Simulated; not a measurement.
## LiBr (Fm-3m):H_i (+1), local modes and isotope shifts

Which modes are local to H_i in LiBr (Fm-3m), and how do they shift with mass?

Program: an electronic-structure code. Level of theory: plane-wave PAW DFT, PBE; finite-displacement force constants among the atoms nearest to a defect, the others at rest. Results are calculated unless marked as measured.

## 1. Set-up

The cell holds 33 atoms: 16 Li, 16 Br and 1 H. Its edges and angles: a = 9.542 Å, b = 9.542 Å, c = 9.542 Å, α = 109.5°, β = 109.5°, γ = 109.5°. It derives from LiBr (space group Fm-3m). Nearest the centre at fractional (0.500, 0.625, 0.625): Br27 at 1.21 Å, H33 at 1.33 Å, Li12 at 1.68 Å, Br29 at 2.82 Å, Br32 at 3.11 Å, Br24 at 3.12 Å, Br23 at 3.13 Å, Li15 at 3.17 Å. The cell carries charge +1.

The cell's shortest repeat is 9.5 Å.

## 2. Vibrational modes, charge +1

Forces under small displacements give the force constants. A mode that lives on the defect needs only the atoms around it, at up to six displacements each.

The 5 atoms nearest to the defect's light atom are displaced in turn, the others stay at rest.

Input file phon.qp1/input.yaml:

```yaml
crystal:
  lattice:
    - [-5.50888044, 5.50888044, 5.50888044]
    - [5.50888044, -5.50888044, 5.50888044]
    - [5.50888044, 5.50888044, -5.50888044]
  atoms:
    - { symbol: Li, position: [0.00513297773, -0.00458641971, 0.01042654698] }
    - { symbol: Li, position: [0.01022597372, 0.26085936996, 0.74938355987] }
    - { symbol: Li, position: [-0.00575102106, 0.49506880379, 0.49957335813] }
    - { symbol: Li, position: [-0.00319660235, 0.74661604259, 0.24843683855] }
    - { symbol: Li, position: [0.24568366047, -0.00214383424, 0.7509821432] }
    - { symbol: Li, position: [0.23032180321, 0.2326724333, 0.50111992155] }
    - { symbol: Li, position: [0.23452544775, 0.49687624065, 0.2397544706] }
    - { symbol: Li, position: [0.2433495487, 0.74661163285, 0.00214922045] }
    - { symbol: Li, position: [0.48380741761, -0.00446117894, 0.48904229457] }
    - { symbol: Li, position: [0.49589569451, 0.23278053256, 0.23564461179] }
    - { symbol: Li, position: [0.49431580242, 0.49514851603, -0.00046553012] }
    - { symbol: Li, position: [0.47055002439, 0.74669815649, 0.77404552593] }
    - { symbol: Li, position: [0.74560419401, -0.00223993226, 0.2508017411] }
    - { symbol: Li, position: [0.74414393376, 0.26085838564, 0.01549111696] }
    - { symbol: Li, position: [0.75589495001, 0.49698661367, 0.76118060421] }
    - { symbol: Li, position: [0.76919655307, 0.74674269959, 0.47612431423] }
    - { symbol: Br, position: [-0.00366805856, -4.208883e-05, 0.50241137403] }
    - { symbol: Br, position: [-0.00422570928, 0.2463388376, 0.24900569997] }
    - { symbol: Br, position: [-0.01028138328, 0.48593394189, -0.00504489666] }
    - { symbol: Br, position: [-0.00111564552, 0.74637496338, 0.75295583274] }
    - { symbol: Br, position: [0.250181303, 0.00689281027, 0.25543107124] }
    - { symbol: Br, position: [0.24375727585, 0.24630025353, 0.00096217754] }
    - { symbol: Br, position: [0.24392396567, 0.49316803867, 0.7480174491] }
    - { symbol: Br, position: [0.24122660046, 0.74633826359, 0.49750355262] }
    - { symbol: Br, position: [0.49720812913, 3.323522e-05, 0.00161337476] }
    - { symbol: Br, position: [0.49613663962, 0.24634315213, 0.74939576009] }
    - { symbol: Br, position: [0.50958193529, 0.52577230492, 0.51484550779] }
    - { symbol: Br, position: [0.49229747789, 0.74637481746, 0.24648891339] }
    - { symbol: Br, position: [0.72967066074, -0.03406991653, 0.73490018169] }
    - { symbol: Br, position: [0.74415374758, 0.2463386998, 0.50135058554] }
    - { symbol: Br, position: [0.74282252358, 0.49321663346, 0.24919069833] }
    - { symbol: Br, position: [0.74767336318, 0.7463363671, 0.00398023237] }
    - { symbol: H, position: [0.61982239054, 0.74607496779, 0.62500824757] }
  host:
    repeats: [1, 1, 1]
    atoms:
      - { symbol: Li, position: [0.0, 0.0, 0.0] }
      - { symbol: Li, position: [0.0, 0.25, 0.75] }
      # ... 30 more atoms of the perfect host
total_charge: 1
basis:
  ecutwfc: 420
  xc_grid: 2
hamiltonian:
  xc: pbe
kpoints:
  mp_grid: { grid: [1, 1, 1] }
scf:
  occupations: { method: fermi_dirac, width: 0.01 }
  max_iter: 80
output: {}
checkpoint:
  read: "../qp1.relax_smeared.run"
  write: "../phon.qp1.run"
  compress: false
  write_wavefunctions: false
  write_every: 100000
phonons:
  supercell: [1, 1, 1]
  displaced_sites: [11, 15, 26, 28, 32]
```

Launch:

```sh
dft run input.yaml --threads 4 --pin off --max-ram 7536MiB --backend cpu --events-out ev --progress --plain --runs-dir out
```

Numbers of over 12 decimals in the logs are rounded to 6 here.

What it wrote:

```text
[... repeated set-up lines and file paths are left out, and long positions are rounded to six places ...]
Engine: dft, x86_64-unknown-linux-gnu
Pseudopotentials: kind: paw
Pseudopotential: Li, paw, valence charge 3, recommended cutoff 420 eV (normal), Li.paw
Pseudopotential: Br, paw, valence charge 7, recommended cutoff 420 eV (normal), Br.paw
Pseudopotential: H, paw, valence charge 1, recommended cutoff 420 eV (normal), H.paw
Functional definition: PBE
  parameter kappa = 0.804
  parameter beta = 0.066725
  exchange = pbe_x(kappa = kappa, mu = beta*pi^2/3)
  correlation = pbe_c(beta = beta)
Crystal: 33 atoms, lattice volume = 668.729 Å³
Basis set: ecut = 420 eV, 13067 PW (Γ), exchange–correlation on 128×128×128 points (8 copies of the dense FFT grid, shifted against one another)
Bands: 113, of which v1, the nominal top of the filled ones, is band 80 counted from 1 (79 counted from 0)
Symmetry: 1 space group operations
k-points: 1
Non-local potential: Li, projectors of the file, l = 0: 3, l = 1: 2, l = 2: 1
Non-local potential: Br, projectors of the file, l = 0: 2, l = 1: 2, l = 2: 2
Non-local potential: H, projectors of the file, l = 0: 2, l = 1: 1
PAW form: soft (Blöchl's): semilocal exchange-correlation on the pseudo side does not see the compensation charge
PAW one-centre angular grid: Li, 110 points (default); XC on 64 Gauss nodes
PAW one-centre angular grid: Br, 110 points (default); XC on 64 Gauss nodes
PAW one-centre angular grid: H, 110 points (default); XC on 64 Gauss nodes
Initial density: read from a saved state, or passed on in memory by an earlier SCF of this step, an earlier step, the calling program or the single point that the run made first
Initial wavefunctions: those read from a saved state, or passed on in memory by an earlier step or the calling program
Functional: x = pbe(κ = 0.804, μ = 0.219515), c = pbe(β = 0.066725)
iter 1 solved again at ethr=1.33e-11 eV; its pass at ethr=3.10e-3 eV (dr2=2.13e-8 eV) is discarded
SCF iter   1: F=—  HF=-47873.350488 eV  |F-HF|=—  |Δ(HF+E_count)|=         —  Δρ=1.78e-6  dr2=2.12e-8  ethr=1.33e-11  ⟨swp⟩=1.0  Hψ=314  notcnv=0
preconditioner: auto → Resta (q_TF=auto, 2.150 Å⁻¹)  ε∞=2.9  [insulator: Δε(μ)=4.485 eV  Ē_g=11.816 eV  σ=0.010 eV  W_gap=1.00  n_scr=134 (ndim 8)  ℏωp=16.2 eV  f_vac=0.000  D(μ)=0.00/eV (n_scr^D=0)  ε∞_Penn≈2.9]
SCF iter   2: F=—  HF=-47873.350488 eV  |F-HF|=—  |Δ(HF+E_count)|=   1.03e-8  Δρ=9.94e-7  dr2=6.37e-9  ethr=1.32e-11  ⟨swp⟩=2.0  Hψ=134  notcnv=0
SCF iter   3: F=—  HF=-47873.350488 eV  |F-HF|=—  |Δ(HF+E_count)|=   8.56e-9  Δρ=2.16e-7  dr2=4.59e-10  ethr=3.98e-12  ⟨swp⟩=3.0  Hψ=166  notcnv=0
SCF iter   4: F=-47873.350488 eV  HF=-47873.350488 eV  |F-HF|=7.28e-12  |Δ(HF+E_count)|=  5.68e-10  Δρ=5.16e-8  dr2=2.11e-11  ethr=1.00e-12  ⟨swp⟩=4.0  Hψ=416  notcnv=0
SCF 1 converged in 4 iterations: F = -47873.350488 eV  dr2 = 2.11e-11
[...]
SCF 2 converged in 7 iterations: F = -47873.350482 eV  dr2 = 4.50e-13
[...]
SCF 3 converged in 5 iterations: F = -47873.350481 eV  dr2 = 2.58e-12
[...]
SCF 4 converged in 6 iterations: F = -47873.350488 eV  dr2 = 3.02e-12
[...]
SCF 5 converged in 5 iterations: F = -47873.350486 eV  dr2 = 2.80e-12
[...]
SCF 6 converged in 6 iterations: F = -47873.350482 eV  dr2 = 5.94e-12
[...]
SCF 7 converged in 5 iterations: F = -47873.350481 eV  dr2 = 2.71e-12
[...]
SCF 8 converged in 7 iterations: F = -47873.350463 eV  dr2 = 4.94e-13
[...]
SCF 9 converged in 5 iterations: F = -47873.350484 eV  dr2 = 4.05e-12
[...]
SCF 10 converged in 6 iterations: F = -47873.350487 eV  dr2 = 2.60e-12
[...]
SCF 11 converged in 5 iterations: F = -47873.350477 eV  dr2 = 3.58e-12
[...]
SCF 12 converged in 7 iterations: F = -47873.350467 eV  dr2 = 5.00e-13
[...]
SCF 13 converged in 5 iterations: F = -47873.350480 eV  dr2 = 4.40e-12
[...]
SCF 14 converged in 7 iterations: F = -47873.350481 eV  dr2 = 7.22e-13
[...]
SCF 27 converged in 5 iterations: F = -47873.350481 eV  dr2 = 2.53e-12
[...]
SCF 28 converged in 6 iterations: F = -47873.350488 eV  dr2 = 3.15e-12
[...]
SCF 29 converged in 5 iterations: F = -47873.350486 eV  dr2 = 2.65e-12
[...]
SCF 30 converged in 7 iterations: F = -47873.350480 eV  dr2 = 4.58e-13
[...]
SCF 31 converged in 5 iterations: F = -47873.350483 eV  dr2 = 2.59e-12
SCF converged after 4 iterations
Free energy (F): -47873.350488 eV
Harris-Foulkes:  -47873.350488 eV  (|F-HF|=7.28e-12)
Internal energy: -47873.350488 eV  (E = F + TS)
E sigma→0 (E₀):  -47873.350488 eV
Fermi energy:    4.304589 eV
--- Per-component energies (eV) ---
  E_band       = -1641.321995
  E_kinetic    = 2496.030351
  E_local      = -5044.648087  (includes V_loc(G=0)·N_el)
  E_nonlocal   = 593.332686
  E_hartree    = 1299.289134
  E_xc         = -4416.470977
  E_vxc        = -1894.855884  (∫ρ·V_xc dr)
  E_paw        = -36282.150112  (= ΣΔE_a)
  E_vpaw       = -389.758653  (= ΣTr[D̂ρ^β])
  E_aug_tail   = -0.000713  (compensation charges beyond the density's cutoff)
  E_ewald      = -6518.732770
  E_smearing   = -0.000000  (= −TS)
  E_closure    = 0.000000  (closes the sum)
  E_deformation_potential = 10.568100  (in the stress; not in F)
  Σ components = -47873.350488   (vs F -47873.350488, Δ=0.00e0)
--- Forces (eV/Å), atoms counted from 1 ---
  atom   1  Li     0.00026898    -0.00038794     0.00064887
  atom   2  Li    -0.00000449     0.00002773    -0.00148182
  [... 3 atoms left out ...]
  atom   6  Li     0.00043458     0.00004512    -0.00130153
  atom   7  Li     0.00032311    -0.00065348     0.00028868
  [... 4 atoms left out ...]
  atom  12  Li     0.00028302     0.00031291     0.00011040
  [... 2 atoms left out ...]
  atom  15  Li     0.00013917     0.00072737     0.00052302
  [... 7 atoms left out ...]
  atom  23  Br     0.00008216     0.00083824     0.00033999
  atom  24  Br     0.00143267    -0.00217732    -0.00053418
  [... 2 atoms left out ...]
  atom  27  Br    -0.00407813     0.00207814    -0.00268857
  [... 1 atom left out ...]
  atom  29  Br     0.00258226     0.00214466     0.00319851
  [... 2 atoms left out ...]
  atom  32  Br     0.00060885    -0.00051984     0.00017876
  atom  33  H      0.00047651    -0.00026186    -0.00056713
  max |Σ_I F_I| component: 4.62e-7 eV/Å
--- Band table (eV) ---
  k-point 0: bands = ["-42.4019", "-42.4015", "-42.3720", "-42.3716", [... 105 left out ...] "10.9212", "10.9228", "10.9230", "10.9638"]
--- Phonons: 30 displaced members + reference (amplitude 0.0025 Å, Σ member SCF iterations 174) ---
  symmetry images taken by strict's conditions (phonons.symmetry_images: auto; settled by no image being taken that strict refuses)
  force constants formed among 5 of 33 sites (Li 11, Li 15, Br 26, Br 28, H 32); the other 28 at rest. The modes move the named sites alone.
  the frequencies, the zero-point energy and the sums are of the block with the acoustic sum rule laid on its rows. Row sums over every site: 3.2e-4 eV/Å² at the most
  transpose residual: 1.4e-4 eV/Å²
  largest component of a force at the reference: 4.1e-3 eV/Å on a named site, 2.6e-3 eV/Å on a site at rest
  frequencies among the named sites at Γ of the cell (cm⁻¹): 43.24 69.83 70.10 74.75 79.82 105.82 117.07 200.62 255.33 257.41 275.93 290.28 623.04 806.95 900.49
  unstable modes among the named sites: 0
  frequencies as built, with no sum rule (cm⁻¹): 43.22 69.83 70.10 74.75 79.82 105.80 117.05 200.62 255.33 257.38 275.91 290.29 623.05 806.96 900.44
  zero-point energy: 0.258550 eV/cell   skipped modes (ω ≤ 0): 0
  not written: the harmonic force-constant file, the file of eigenvectors (these modes' are written with the force constants), the density of states and the dispersion, which are of every site
```

The job ended after 29 s (4 threads of Intel Xeon Platinum 8488C (Sapphire Rapids), shared host; peak memory 0.78 GiB; 1.7 min of CPU time).

Frequencies (cm⁻¹): 43, 70, 70, 75, 80, 106, 117, 201, 255, 257, 276, 290, 623, 807, 900.

The highest modes, neighbours within 0.3 cm⁻¹ together, with the atoms that hold the largest share of the mass-weighted motion:

| mode (cm⁻¹) | modes | mostly on | share |
| --- | --- | --- | --- |
| 900 | 1 | H33 | 0.97 |
| 807 | 1 | H33 | 0.98 |
| 623 | 1 | H33 | 0.99 |
| 290 | 1 | 2 Li atoms | 1.00 |
| 276 | 1 | 2 Li atoms | 1.00 |
| 257 | 1 | 2 Li atoms | 0.98 |
| 255 | 1 | 2 Li atoms | 0.98 |
| 201 | 1 | 2 Br atoms | 1.00 |
| 117 | 1 | 2 Li atoms | 1.00 |
| 106 | 1 | 2 Li atoms | 1.00 |
| 80 | 1 | 2 Br atoms | 0.99 |
| 75 | 1 | 2 Br atoms | 1.00 |

Displacements in the mode at 900 cm⁻¹, the longest set to 1:

| atom | x | y | z |
| --- | --- | --- | --- |
| H33 | -0.71 | 0.00 | -0.71 |
| Li16 | -0.03 | 0.00 | -0.03 |
| Li12 | -0.03 | 0.00 | -0.03 |

The same force constants with one atom's mass changed (harmonic; one of equivalent atoms and modes; a selection: the three modes with most weight on each atom were tried, and rows pass where the shift fits the atom's share). 0.113 u is the muon, whose zero-point motion makes the harmonic value poor.

| atom | mass (u) | new mass (u) | mode (cm⁻¹) | with the new mass (cm⁻¹) | old over new |
| --- | --- | --- | --- | --- | --- |
| H33 | 1.008 | 0.113 | 900 | 2650 | 0.340 |
| H33 | 1.008 | 0.113 | 807 | 2390 | 0.338 |
| H33 | 1.008 | 0.113 | 623 | 1851 | 0.337 |
| H33 | 1.008 | 2.014 | 900 | 647 | 1.391 |
| H33 | 1.008 | 2.014 | 807 | 576 | 1.402 |
| H33 | 1.008 | 2.014 | 623 | 443 | 1.408 |
| H33 | 1.008 | 3.016 | 900 | 538 | 1.673 |
| H33 | 1.008 | 3.016 | 807 | 475 | 1.698 |
| H33 | 1.008 | 3.016 | 623 | 363 | 1.715 |
| Li12 | 6.940 | 6.015 | 257 | 263 | 0.979 |
| Li16 | 6.940 | 6.015 | 106 | 108 | 0.975 |

## 3. Outcome

| Quantity | Value |
| --- | --- |
| atoms displaced | 5 |
| highest modes | 900, 807, 623, 290 cm⁻¹ |
| highest mode lies on | H33, share 0.97 |

**Reading.** The highest mode among the displaced atoms lies at 900 cm⁻¹, with a share of 0.97 on H33. More than 3 % above the host's highest zone-centre mode (321 cm⁻¹, from a linear-response run of the host's unit cell, which may be at another functional or a lower cutoff, so it is good to some per cent) lie 900 cm⁻¹ (H33), 807 cm⁻¹ (H33), 623 cm⁻¹ (H33). A mode above the host's spectrum can't spread into the crystal, and holding atoms can only lower the highest mode, so that one is local unless the host has higher modes off the zone centre. In the relaxed cell the nearest neighbours of H33 are Br29 at 1.71 Å, Br27 at 1.72 Å and Li16 at 2.32 Å. Deuterium moves the 900 cm⁻¹ mode to 647 cm⁻¹, a ratio of 1.391 against √2 = 1.414 for a hydrogen on a fixed wall. Limits: harmonic modes at zero temperature, the far atoms held, one cell of 33 atoms sampled at the zone centre, and PBE's own bond lengths, which move frequencies by a few per cent.

[Logs are printed without paths, hosts, clocks, repeated set-up lines and the standing remarks that a program may print on its own settings, such as how far it seeks lower states.]

[Hosts, paths, dates, database ids (printed as entryN), source tags and the programs' standing remarks are cut or masked in the printed files.]

[For some hosts the program warned that the k-mesh of the response run may be too coarse for force constants and the static dielectric constant; such warnings are not shown here.]
